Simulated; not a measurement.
## NaI: B_T against temperature, fitted and tested on a withheld row

System: NaI, 1 Na and 1 I in the cell, space group Fm-3m. Cell as run: a = 4.496, b = 4.496, c = 4.496 Å, angles 60.0, 60.0, 60.0°, 2 atoms. From the study “How NaI (Fm-3m) expands on warming”.

Method: DFT PBE+D3(BJ), scalar-relativistic, plane waves, PAW. Settings shared by all rows: cutoff 487.2 eV, 8×8×8 k-mesh, fixed occupations, menu sort level, 4×4×4 q-mesh. The program's warnings: thermal expansion settings.

Quasi-harmonic; a, b, c are the run's own cell vectors.

The table, with one value held back:

```csv
temperature (K),B_T (GPa)
0,18.43
25,18.40
50,18.26
75,18.03
100,17.77
125,17.49
150,17.21
175,16.92
200,16.63
225,16.32
250,16.02
275,15.70
298.15,15.40
300,15.38
325,15.05
350,14.71
375,14.36
400,?
425,13.64
450,13.26
475,12.87
500,12.47
```

Q: Choose a law, fit it, and give the withheld B_T (temperature = 400 K).

**Law.** Once most modes are excited, both the growth of the volume and the vibrations' own part of the curvature go almost in proportion to T, so B_T is close to a straight line. Only rows from 300 K up are used. In symbols, B_T = c0 + c1 τ, τ = T/100 K, with B_T in GPa.

**Fit.** Least squares on 8 rows: the means are 4 for τ and 13.9675 for the value; the sums about the means are Sxx = 3.75 and Sxy = -5.45. So c1 = Sxy/Sxx = -1.4533 and c0 = 13.9675 − c1 × 4 = 19.7808.

```csv
temperature (K),τ,computed,fit,computed − fit
300,3,15.38,15.421,-0.041
325,3.25,15.05,15.058,-0.008
350,3.5,14.71,14.694,0.016
375,3.75,14.36,14.331,0.029
425,4.25,13.64,13.604,0.036
450,4.5,13.26,13.241,0.019
475,4.75,12.87,12.878,-0.008
500,5,12.47,12.514,-0.044
```

The modulus falls by 1.45 GPa for each 100 K, 9.4 % of its value at 300 K.

**Prediction.** At temperature = 400 K, τ = 4, so the law predicts 13.968 GPa. The computed value is 14.01 GPa, 0.042 above the prediction (0.3 % of it). The row lies between fitted rows, so this is an interpolation. The miss is 1.5 times the rms residual of the fit, 0.028.

The run (DFPT phonons and thermal expansion, PBE+D3(BJ), NaI, 2 atoms, k-mesh 8×8×8, cutoff 487.2 eV, q-mesh 4×4×4) took 27 min on 4 threads of Arm Neoverse V1, shared host.

[Logs are printed without paths, hosts, clocks, repeated set-up lines and the standing remarks that a program may print on its own settings, such as how far it seeks lower states.]

[Hosts, paths, dates, database ids (printed as entryN), source tags and the programs' standing remarks are cut or masked in the printed files.]

[A step with changed settings may run another functional than the one named; its input shows which.]

[Pressures of single members of a volume series are the stress at the run's cutoff; with an incomplete basis they can lie off −dE/dV of the same runs, and they are not shown converged.]
